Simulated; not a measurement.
System: EuCoGe3, space group I4mm.

```
Eu Co Ge
1.0
    -2.14432    2.14432    4.92927
     2.14432   -2.14432    4.92927
     2.14432    2.14432   -4.92927
Eu Co Ge
1 1 3
Direct
  0.99713 0.99713 0.00000
  0.65732 0.65732 0.00000
  0.42741 0.42741 0.00000
  0.75062 0.25062 0.50000
  0.25062 0.75062 0.50000
```

Method: PBE with U = 6 eV on Eu f; plane-wave spin-polarised DFT, collinear, PAW, self-consistent single point; PAW set soft_1. Settings: cutoff 420 eV, 10×10×10 k-mesh, Fermi-Dirac occupations, smearing width 0.05 eV, search for lower states off, initial order ferro ++, supercell matrix ([1, 0, 0], [0, 1, 0], [0, 0, 1]), start orbitals atoms, PAW set soft 1, starting moments 7 2 0 0 0 μB. The run is spin-polarised. Functional: PBE with U = 6 eV on Eu f. The cell is a computed entry of a database, at its computed volume; whether it is the phase that this substance takes at low temperature was not checked, so the results belong to this structure alone. The program's own search for lower states was off in the run that this rests on. The 4f shell is half filled, so it carries no orbital moment to first order.

Question: Predict the site moment.

By Hund's rule a half-filled 4f shell holds seven parallel spins, so Eu carries about 7 μB. The site moments add up to 6.75 μB, near the cell's 6.94 μB; the rest lies between the atoms. Symmetry leaves 4 kinds of site among the 5 atoms, and equivalent atoms carry values of equal size. Of the site moment by atom, the largest in size is 6.85 μB, on Eu1.

Site moment by atom:

| atom | site moment (μB) |
| --- | --- |
| Eu1 | 6.85 |
| Co2 | -0.07 |
| Ge3 | -0.01 |
| Ge4 | -0.01 |
| Ge5 | -0.01 |

Measured cost: 55 s on 4 threads of Arm Neoverse V2, shared host (SCF, PBE+U, spin-polarised, EuCoGe3, 5 atoms, k-mesh 10×10×10, cutoff 420 eV).

[Logs and program files are shortened in this print: banners, set-up blocks, solver, clock and traceback lines can be left out without a mark of their own.]

[Logs are printed without paths, hosts, clocks, repeated set-up lines and the standing remarks that a program may print on its own settings, such as how far it seeks lower states.]

[Hosts, paths, dates, database ids (printed as entryN), source tags and the programs' standing remarks are cut or masked in the printed files.]

[Where a cell is said to come from a database of computed structures, the database is the Materials Project.]
